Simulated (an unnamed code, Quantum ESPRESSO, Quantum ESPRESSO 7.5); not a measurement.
**Pd(111), 5 layers: capacitance across a vacuum gap**

How does the Fermi level of Pd(111), 5 layers move as charge is added against a counter-electrode?

Method: plane-wave DFT, PBE, GBRV ultrasoft pseudopotentials (geometry by the unnamed code with PAW datasets; geometry under PBE), in Quantum ESPRESSO 7.5.

**Measured values to reproduce.**

“Anisotropic work function of elemental crystals” (2019, arxiv:1902.07811) quotes from earlier work for Pd (clean (111) face): work function (clean (111) face) 5.67 eV.

## 1. Starting point

The cell holds 5 atoms: 5 Pd. Its edges and angles: a = 2.751 Å, b = 2.751 Å, c = 23.984 Å, α = 90.0°, β = 90.0°, γ = 60.0°. It derives from Pd. Vacuum lies along c.

## 2. Relaxation with the unnamed code

A relaxation in the unnamed code fixes the structure of this slab for the runs on it.

input.yaml reads:

```yaml
crystal:
  lattice:
    - [2.7506453788, 0.0, 0.0]
    - [1.3753226894, 2.3821287749, 0.0]
    - [0.0, 0.0, 23.9835701886]
  atoms:
    - { symbol: Pd, position: [0.6666666667, 0.6666666667, 0.3127140764] }
    - { symbol: Pd, position: [0.0, 0.0, 0.4063570382] }
    - { symbol: Pd, position: [0.3333333333, 0.3333333333, 0.5] }
    - { symbol: Pd, position: [0.6666666667, 0.6666666667, 0.5936429618] }
    - { symbol: Pd, position: [0.0, 0.0, 0.6872859236] }
kpoints:
  mp_grid: { grid: [12, 12, 1] }
hamiltonian:
  xc: pbe
scf:
  occupations: { method: fermi_dirac, width: 0.1 }
  convergence: { dr2_threshold: 1.0e-08 }
efield:
  axis: 3
  dipole_correction: true
  ramp_position: 0.97
  ramp_width: 0.04
relax:
  f_tol: 0.01
  constraints: [{ sites: [0, 1, 2] }]
output:
  write_potential: true
  write_density: true
  volumetric_format: npy
```

Command:

```bash
$ dft run input.yaml --threads 4 --pin off --max-ram 8192MiB --backend cpu --events-out ev --progress --plain --runs-dir out
```

Numbers of over 12 decimals in the logs are rounded to 6 here.

Log:

```text
Engine: dft, aarch64-unknown-linux-gnu
Pseudopotentials: kind: paw
Pseudopotential: Pd, paw, valence charge 18, recommended cutoff 420 eV (normal), Pd.paw
Functional definition: PBE
  parameter kappa = 0.804
  parameter beta = 0.066725
  exchange = pbe_x(kappa = kappa, mu = beta*pi^2/3)
  correlation = pbe_c(beta = beta)
Crystal: 5 atoms, lattice volume = 157.150 Å³
Basis set: ecut = 420 eV, 3051 PW (Γ), exchange–correlation on 40×40×324 points (8 copies of the dense FFT grid, shifted against one another)
Bands: 54, of which v1, the nominal top of the filled ones, is band 45 counted from 1 (44 counted from 0)
Symmetry: 6 space group operations
k-points: 19 of 144 (time reversal used)
Non-local potential: Pd, projectors of the file, l = 0: 2, l = 1: 2, l = 2: 2, l = 3: 1
PAW form: soft (Blöchl's): semilocal exchange-correlation on the pseudo side does not see the compensation charge
PAW one-centre angular grid: Pd, 590 points (default); XC on 64 Gauss nodes
Initial density: superposition of atomic densities (neutral atoms: chi_scale 0, normalization atom), corrected by the library's trained network
Initial wavefunctions: pseudopotential atomic-orbital guess
Functional: x = pbe(κ = 0.804, μ = 0.219515), c = pbe(β = 0.066725)
SCF iter   1: F=—  HF=-34863.340329 eV  |F-HF|=—  |Δ(HF+E_count)|=         —  Δρ=1.32e-2  dr2=2.59e0  ethr=1.77e-3  p=-0.001 e·Å  D=-6.42e-4 V/Å  ΔV_dip=0.02 eV  dr2_dipole=1.49e-3  V_vac-E_F(+/−)=4.88/4.86 eV  ⟨swp⟩=8.3  Hψ=4258  notcnv=0  defer=4
efield: sawtooth ramp at fractional position 0.9700 (set: `efield.ramp_position`, or a place that a band, a saddle search or an elastic batch's reference lends), width 0.0400; the density the first Hamiltonian is built on has a dipole p = -0.001 e·Å; the dipole correction subtracts the counter field D = -6.42e-4 V/Å, which shifts the + side's vacuum level by +0.02 eV against the − side's; the planar-averaged density in the ramp window peaks in size at 7.5e-5 e/Å³
preconditioner: auto → LDOS  [metal: Δε(μ)=0.004 eV  Ē_g=7.248 eV  σ=0.100 eV  W_gap=0.01  n_scr=18 (ndim 8)  ℏωp=20.9 eV  f_vac=0.493  D(μ)=10.54/eV (n_scr^D=128)  β→1.0]
SCF iter   2: F=—  HF=-34863.309845 eV  |F-HF|=—  |Δ(HF+E_count)|=   3.05e-2  Δρ=7.30e-3  dr2=2.79e-1  ethr=1.77e-3  p=-0.000 e·Å  D=-4.51e-4 V/Å  ΔV_dip=0.01 eV  dr2_dipole=7.77e-4  V_vac-E_F(+/−)=5.23/5.21 eV  ⟨swp⟩=2.4  Hψ=1281  notcnv=0  defer=21
SCF iter   3: F=—  HF=-34863.303307 eV  |F-HF|=—  |Δ(HF+E_count)|=   6.54e-3  Δρ=2.83e-3  dr2=1.34e-1  ethr=3.10e-4  p=0.000 e·Å  D=2.36e-4 V/Å  ΔV_dip=-0.01 eV  dr2_dipole=1.08e-4  V_vac-E_F(+/−)=5.15/5.16 eV  ⟨swp⟩=2.1  Hψ=1113  notcnv=0  defer=26
SCF iter   4: F=—  HF=-34863.301607 eV  |F-HF|=—  |Δ(HF+E_count)|=   1.70e-3  Δρ=5.76e-4  dr2=1.71e-3  ethr=1.48e-4  p=0.000 e·Å  D=1.47e-4 V/Å  ΔV_dip=-0.00 eV  dr2_dipole=4.57e-4  V_vac-E_F(+/−)=5.23/5.23 eV  ⟨swp⟩=1.6  Hψ=1025  notcnv=0  defer=26
SCF iter   5: F=—  HF=-34863.302030 eV  |F-HF|=—  |Δ(HF+E_count)|=   4.23e-4  Δρ=1.90e-4  dr2=3.45e-4  ethr=1.90e-6  p=0.000 e·Å  D=1.11e-4 V/Å  ΔV_dip=-0.00 eV  dr2_dipole=1.68e-4  V_vac-E_F(+/−)=5.23/5.23 eV  ⟨swp⟩=2.2  Hψ=1526  notcnv=0  defer=26
SCF iter   6: F=—  HF=-34863.302078 eV  |F-HF|=—  |Δ(HF+E_count)|=   4.74e-5  Δρ=8.52e-5  dr2=5.05e-5  ethr=3.83e-7  p=0.000 e·Å  D=5.46e-5 V/Å  ΔV_dip=-0.00 eV  dr2_dipole=2.42e-5  V_vac-E_F(+/−)=5.23/5.23 eV  ⟨swp⟩=2.2  Hψ=1442  notcnv=0  defer=26
SCF iter   7: F=—  HF=-34863.302069 eV  |F-HF|=—  |Δ(HF+E_count)|=   8.18e-6  Δρ=3.24e-5  dr2=1.42e-5  ethr=5.61e-8  p=0.000 e·Å  D=2.32e-5 V/Å  ΔV_dip=-0.00 eV  dr2_dipole=6.55e-6  V_vac-E_F(+/−)=5.23/5.23 eV  ⟨swp⟩=2.1  Hψ=1389  notcnv=0  defer=26
SCF iter   8: F=—  HF=-34863.302077 eV  |F-HF|=—  |Δ(HF+E_count)|=   7.67e-6  Δρ=1.51e-5  dr2=1.34e-6  ethr=1.58e-8  p=0.000 e·Å  D=1.54e-5 V/Å  ΔV_dip=-0.00 eV  dr2_dipole=4.97e-7  V_vac-E_F(+/−)=5.23/5.23 eV  ⟨swp⟩=1.3  Hψ=1105  notcnv=0  defer=26
SCF iter   9: F=—  HF=-34863.302073 eV  |F-HF|=—  |Δ(HF+E_count)|=   4.25e-6  Δρ=9.78e-6  dr2=3.66e-7  ethr=1.49e-9  p=0.000 e·Å  D=6.03e-6 V/Å  ΔV_dip=-0.00 eV  dr2_dipole=1.01e-8  V_vac-E_F(+/−)=5.23/5.23 eV  ⟨swp⟩=1.8  Hψ=1401  notcnv=0  defer=18
SCF iter  10: F=—  HF=-34863.302073 eV  |F-HF|=—  |Δ(HF+E_count)|=   1.30e-7  Δρ=4.93e-6  dr2=1.28e-7  ethr=4.06e-10  p=0.000 e·Å  D=4.00e-6 V/Å  ΔV_dip=-0.00 eV  dr2_dipole=1.77e-9  V_vac-E_F(+/−)=5.23/5.23 eV  ⟨swp⟩=1.3  Hψ=1060  notcnv=0  defer=18
SCF iter  11: F=—  HF=-34863.302073 eV  |F-HF|=—  |Δ(HF+E_count)|=   1.75e-8  Δρ=1.94e-6  dr2=1.47e-8  ethr=1.42e-10  p=0.000 e·Å  D=1.84e-6 V/Å  ΔV_dip=-0.00 eV  dr2_dipole=2.25e-13  V_vac-E_F(+/−)=5.23/5.23 eV  ⟨swp⟩=1.3  Hψ=1018  notcnv=0  defer=18
SCF iter  12: F=-34863.302073 eV  HF=-34863.302073 eV  |F-HF|=5.86e-9  |Δ(HF+E_count)|=   3.46e-8  Δρ=3.40e-7  dr2=2.46e-10  ethr=1.11e-11  p=0.000 e·Å  D=1.76e-6 V/Å  ΔV_dip=-0.00 eV  dr2_dipole=2.59e-11  V_vac-E_F(+/−)=5.23/5.23 eV  ⟨swp⟩=8.9  Hψ=6433  notcnv=0
SCF 1 converged in 12 iterations: F = -34863.302073 eV  dr2 = 2.46e-10
  greatest PAW one-centre occupation: 0.999 electrons in one spin orbital (limit 2), on the Pd atom at site 4 (counted from 0), in its partial waves of l = 0
relax step   1: F+E_penalty+E_count = -34863.30207299 eV  Δ(F+E_penalty+E_count) = +0.000e0 eV  max|allowed force component| = 3.157e-1 eV/Å  Δτ_max = 0.0000 Å  (12 SCF iters, accepted)
Initial density: handed on by an earlier stage of this run
Initial wavefunctions: those handed on with the density
iter 1 solved again at ethr=2.58e-4 eV; its pass at ethr=3.10e-3 eV (dr2=2.32e-1 eV) is discarded
SCF iter   1: F=—  HF=-34863.356801 eV  |F-HF|=—  |Δ(HF+E_count)|=         —  Δρ=1.12e-2  dr2=2.82e-1  ethr=2.58e-4  p=-0.000 e·Å  D=-1.45e-6 V/Å  ΔV_dip=0.00 eV  dr2_dipole=3.65e-2  V_vac-E_F(+/−)=5.24/5.24 eV  ⟨swp⟩=1.7  Hψ=3811  notcnv=0  defer=30
efield: sawtooth ramp at fractional position 0.9700 (set: `efield.ramp_position`, or a place that a band, a saddle search or an elastic batch's reference lends), width 0.0400; the density the first Hamiltonian is built on has a dipole p = -0.000 e·Å; the dipole correction subtracts the counter field D = -1.45e-6 V/Å, which shifts the + side's vacuum level by +0.00 eV against the − side's; the planar-averaged density in the ramp window peaks in size at 2.4e-6 e/Å³
[...]
SCF iter   7: F=—  HF=-34863.318077 eV  |F-HF|=—  |Δ(HF+E_count)|=   6.60e-6  Δρ=2.63e-5  dr2=3.12e-6  ethr=2.33e-8  p=-0.001 e·Å  D=-1.14e-3 V/Å  ΔV_dip=0.03 eV  dr2_dipole=5.43e-9  V_vac-E_F(+/−)=5.25/5.23 eV  ⟨swp⟩=1.9  Hψ=1173  notcnv=0  defer=30
SCF iter   8: F=—  HF=-34863.318081 eV  |F-HF|=—  |Δ(HF+E_count)|=   3.80e-6  Δρ=8.08e-6  dr2=2.78e-7  ethr=3.47e-9  p=-0.001 e·Å  D=-1.15e-3 V/Å  ΔV_dip=0.03 eV  dr2_dipole=9.02e-8  V_vac-E_F(+/−)=5.25/5.23 eV  ⟨swp⟩=1.7  Hψ=1189  notcnv=0  defer=30
SCF iter   9: F=—  HF=-34863.318081 eV  |F-HF|=—  |Δ(HF+E_count)|=   2.25e-7  Δρ=3.52e-6  dr2=6.30e-8  ethr=3.08e-10  p=-0.001 e·Å  D=-1.15e-3 V/Å  ΔV_dip=0.03 eV  dr2_dipole=1.61e-8  V_vac-E_F(+/−)=5.25/5.23 eV  ⟨swp⟩=2.0  Hψ=1364  notcnv=0  defer=30
SCF iter  10: F=—  HF=-34863.318081 eV  |F-HF|=—  |Δ(HF+E_count)|=   1.07e-7  Δρ=1.95e-6  dr2=1.32e-8  ethr=7.00e-11  p=-0.001 e·Å  D=-1.15e-3 V/Å  ΔV_dip=0.03 eV  dr2_dipole=9.99e-10  V_vac-E_F(+/−)=5.25/5.23 eV  ⟨swp⟩=1.6  Hψ=1049  notcnv=0  defer=30
SCF iter  11: F=-34863.318081 eV  HF=-34863.318081 eV  |F-HF|=5.24e-10  |Δ(HF+E_count)|=   4.32e-9  Δρ=7.28e-7  dr2=3.42e-9  ethr=1.11e-11  p=-0.001 e·Å  D=-1.15e-3 V/Å  ΔV_dip=0.03 eV  dr2_dipole=3.32e-14  V_vac-E_F(+/−)=5.25/5.23 eV  ⟨swp⟩=8.9  Hψ=6452  notcnv=0
SCF 3 converged in 11 iterations: F = -34863.318081 eV  dr2 = 3.42e-9
relax step   3: F+E_penalty+E_count = -34863.31808102 eV  Δ(F+E_penalty+E_count) = -2.297e-3 eV  max|allowed force component| = 1.001e-2 eV/Å  Δτ_max = 0.0470 Å  (11 SCF iters, accepted)
SCF iter   1: F=—  HF=-34863.318118 eV  |F-HF|=—  |Δ(HF+E_count)|=         —  Δρ=2.55e-4  dr2=3.80e-4  ethr=5.30e-6  p=-0.001 e·Å  D=-1.15e-3 V/Å  ΔV_dip=0.03 eV  dr2_dipole=1.46e-4  V_vac-E_F(+/−)=5.25/5.23 eV  ⟨swp⟩=1.9  Hψ=1603  notcnv=0  defer=30
efield: sawtooth ramp at fractional position 0.9700 (set: `efield.ramp_position`, or a place that a band, a saddle search or an elastic batch's reference lends), width 0.0400; the density the first Hamiltonian is built on has a dipole p = -0.001 e·Å; the dipole correction subtracts the counter field D = -1.15e-3 V/Å, which shifts the + side's vacuum level by +0.03 eV against the − side's; the planar-averaged density in the ramp window peaks in size at 3.2e-6 e/Å³
preconditioner: auto → LDOS  [metal: Δε(μ)=0.003 eV  Ē_g=7.262 eV  σ=0.100 eV  W_gap=0.01  n_scr=18 (ndim 8)  ℏωp=20.9 eV  f_vac=0.489  D(μ)=10.77/eV (n_scr^D=128)  β→1.0]
SCF iter   2: F=—  HF=-34863.318124 eV  |F-HF|=—  |Δ(HF+E_count)|=   5.73e-6  Δρ=1.80e-4  dr2=1.34e-4  ethr=4.23e-7  p=-0.001 e·Å  D=-9.10e-4 V/Å  ΔV_dip=0.02 eV  dr2_dipole=7.49e-6  V_vac-E_F(+/−)=5.25/5.23 eV  ⟨swp⟩=2.0  Hψ=1608  notcnv=0  defer=30
SCF iter   3: F=—  HF=-34863.318103 eV  |F-HF|=—  |Δ(HF+E_count)|=   2.08e-5  Δρ=7.36e-5  dr2=2.54e-5  ethr=1.49e-7  p=-0.001 e·Å  D=-1.21e-3 V/Å  ΔV_dip=0.03 eV  dr2_dipole=2.46e-6  V_vac-E_F(+/−)=5.25/5.23 eV  ⟨swp⟩=2.0  Hψ=1560  notcnv=0  defer=30
SCF iter   4: F=—  HF=-34863.318094 eV  |F-HF|=—  |Δ(HF+E_count)|=   9.04e-6  Δρ=1.99e-5  dr2=7.41e-7  ethr=2.82e-8  p=-0.001 e·Å  D=-1.18e-3 V/Å  ΔV_dip=0.03 eV  dr2_dipole=3.54e-9  V_vac-E_F(+/−)=5.25/5.23 eV  ⟨swp⟩=2.1  Hψ=1434  notcnv=0  defer=30
SCF iter   5: F=—  HF=-34863.318094 eV  |F-HF|=—  |Δ(HF+E_count)|=   5.65e-7  Δρ=5.34e-6  dr2=2.10e-7  ethr=8.24e-10  p=-0.001 e·Å  D=-1.17e-3 V/Å  ΔV_dip=0.03 eV  dr2_dipole=5.38e-10  V_vac-E_F(+/−)=5.25/5.23 eV  ⟨swp⟩=2.7  Hψ=1731  notcnv=0  defer=30
SCF iter   6: F=—  HF=-34863.318094 eV  |F-HF|=—  |Δ(HF+E_count)|=   1.21e-7  Δρ=3.77e-6  dr2=8.16e-8  ethr=2.33e-10  p=-0.001 e·Å  D=-1.18e-3 V/Å  ΔV_dip=0.03 eV  dr2_dipole=6.57e-11  V_vac-E_F(+/−)=5.25/5.23 eV  ⟨swp⟩=1.3  Hψ=1013  notcnv=0  defer=30
SCF iter   7: F=—  HF=-34863.318094 eV  |F-HF|=—  |Δ(HF+E_count)|=   5.43e-8  Δρ=1.59e-6  dr2=1.90e-8  ethr=9.07e-11  p=-0.001 e·Å  D=-1.18e-3 V/Å  ΔV_dip=0.03 eV  dr2_dipole=8.16e-12  V_vac-E_F(+/−)=5.25/5.23 eV  ⟨swp⟩=1.3  Hψ=1096  notcnv=0  defer=30
SCF iter   8: F=-34863.318094 eV  HF=-34863.318094 eV  |F-HF|=7.40e-9  |Δ(HF+E_count)|=  4.37e-11  Δρ=6.02e-7  dr2=1.21e-9  ethr=1.11e-11  p=-0.001 e·Å  D=-1.18e-3 V/Å  ΔV_dip=0.03 eV  dr2_dipole=8.70e-11  V_vac-E_F(+/−)=5.25/5.23 eV  ⟨swp⟩=8.2  Hψ=6099  notcnv=0
SCF 4 converged in 8 iterations: F = -34863.318094 eV  dr2 = 1.21e-9
relax step   4: F+E_penalty+E_count = -34863.31809372 eV  Δ(F+E_penalty+E_count) = -1.270e-5 eV  max|allowed force component| = 2.572e-4 eV/Å  Δτ_max = 0.0032 Å  (8 SCF iters, accepted)
NSCF: frozen V_eff on 19 k-points
the band table was solved once a step of the walk had ended and its energy, with any forces and stress, was formed, with the checks that follow a solve (5261 applications of the Hamiltonian). They found nothing against the state; the energy, forces and stress were not computed again (output.eigenvalues in the input reference)
WARN: The output density's exchange-correlation potential varies sharply where the density is thin. Do not read a vacuum level from v_tot or v_xc, or from such a field of the output density. On a cell that repeats whose density bears no net charge and no dipole along the vacuum's axis use v_es (v_loc + v_h of the components); under efield.dipole_correction with no amplitude use v_es + v_field, which holds any externa [...]
SCF converged after 8 iterations
Free energy (F): -34863.318094 eV
Harris-Foulkes:  -34863.318094 eV  (|F-HF|=7.40e-9)
Internal energy: -34862.980551 eV  (E = F + TS)
E sigma→0 (E₀):  -34863.149322 eV
Entropy (-TS):   -0.337543 eV (-67.509 meV/atom)
Fermi energy:    6.521971 eV
Dipole field:    D = -0.001195 V/Å  (p = -0.001038 e·Å, saw-weighted, corrected)
Work function:   Φ+ = 5.2543 eV   Φ− = 5.2256 eV
Levels:          The Fermi level and band energies are counted from a zero that moves with the ramp; work functions are not
--- Per-component energies (eV) ---
  E_band       = -1861.871693
  E_kinetic    = 2567.609736
  E_local      = -135823.767074  (includes V_loc(G=0)·N_el)
  E_nonlocal   = 1086.940363
  E_hartree    = 66505.668040
  E_xc         = -841.685646
  E_vxc        = -1055.698345  (∫ρ·V_xc dr)
  E_paw        = -18751.903758  (= ΣΔE_a)
  E_vpaw       = -1648.327015  (= ΣTr[D̂ρ^β])
  E_aug_tail   = 0.001110  (compensation charges beyond the density's cutoff)
  E_efield     = 0.000001  (sawtooth field / dipole correction)
  E_vefield    = 0.029363  (∫n·V_field dr)
  E_ewald      = 50394.156677
  E_smearing   = -0.337543  (= −TS)
  E_closure    = 0.000000  (closes the sum)
  Σ components = -34863.318094   (vs F -34863.318094, Δ=0.00e0)
--- Forces (eV/Å), atoms counted from 1 ---
  atom   1  Pd     0.00000000     0.00000000    -0.31454936
  atom   2  Pd    -0.00000000     0.00000000     0.04658446
  atom   3  Pd    -0.00000000    -0.00000000     0.26825055
  atom   4  Pd     0.00000000    -0.00000000    -0.00002669
  atom   5  Pd     0.00000000    -0.00000000    -0.00025723
  max |Σ_I F_I| component: 1.74e-6 eV/Å
--- Band table (eV; the first three rows and the last of 19) ---
  k-point 0: bands = [... 41 lower, 5.4372, 5.4372, 5.7741, 5.7741, 6.2127, 6.2127, 6.4316, 6.4316, ... 5 higher]
  k-point 1: bands = [... 41 lower, 5.4509, 5.4904, 5.7522, 5.7722, 5.8786, 6.2135, 6.4409, 6.4853, ... 5 higher]
  k-point 2: bands = [... 41 lower, 5.1066, 5.3742, 5.4359, 5.7649, 6.0455, 6.2103, 6.4627, 7.2449, ... 5 higher]
  k-point 18: bands = [... 41 lower, 6.0620, 6.2394, 6.3028, 6.3109, 12.7484, 12.7650, 12.9136, 13.2889, ... 5 higher]
--- Relaxed structure (4 steps of the walk, 4 accepted, 0 SCFs on fresh bases) ---
  F+E_penalty+E_count = -34863.31809372 eV   max|allowed force component| = 2.572e-4 eV/Å
  atoms:
    - { symbol: Pd, position: [0.666667, 0.666667, 0.3127140764] }
    - { symbol: Pd, position: [0.0, 0.0, 0.4063570382] }
    - { symbol: Pd, position: [0.333333, 0.333333, 0.5] }
    - { symbol: Pd, position: [0.666667, 0.666667, 0.595868] }
    - { symbol: Pd, position: [0, 0, 0.691987] }
```

Wall time 20 s (4 threads of Arm Neoverse V1, shared host); peak memory 0.52 GiB; 76 s of CPU time.

Relaxation path:

```csv
step,energy less that of the first step (eV),largest force component (eV/Å)
1,0.0000,0.3157
2,-0.0137,0.1205
3,-0.0160,0.0100
4,-0.0160,0.0003
```

The atoms that moved most (Å):

```csv
atom,dx,dy,dz,length
Pd5,0.000,0.000,0.113,0.113
Pd4,0.000,0.000,0.053,0.053
```

The relaxation lowers the energy by 3 meV an atom. Held were the atoms numbered 1, 2 and 3; the forces quoted are those on the free ones.

This step gave:

* free energy: -34863.3181 eV
* energy at zero smearing: -34863.1493 eV
* smearing term TS: 0.3375 eV
* Fermi energy: 6.522 eV
* symmetry operations: 6
* work function of the upper face: 5.254 eV
* work function of the lower face: 5.226 eV
* dipole along the normal: -0.001038 e·Å

(Continued in part 2 of 6.)

[Logs are printed without paths, hosts, clocks, repeated set-up lines and the standing remarks that a program may print on its own settings, such as how far it seeks lower states.]

[Hosts, paths, dates, database ids (printed as entryN), source tags and the programs' standing remarks are cut or masked in the printed files.]

[Maps of the electrostatic potential energy from the unnamed code leave out the sawtooth potential of an applied field or a dipole correction, so their vacuum need not be flat; planar profiles and work functions include it.]
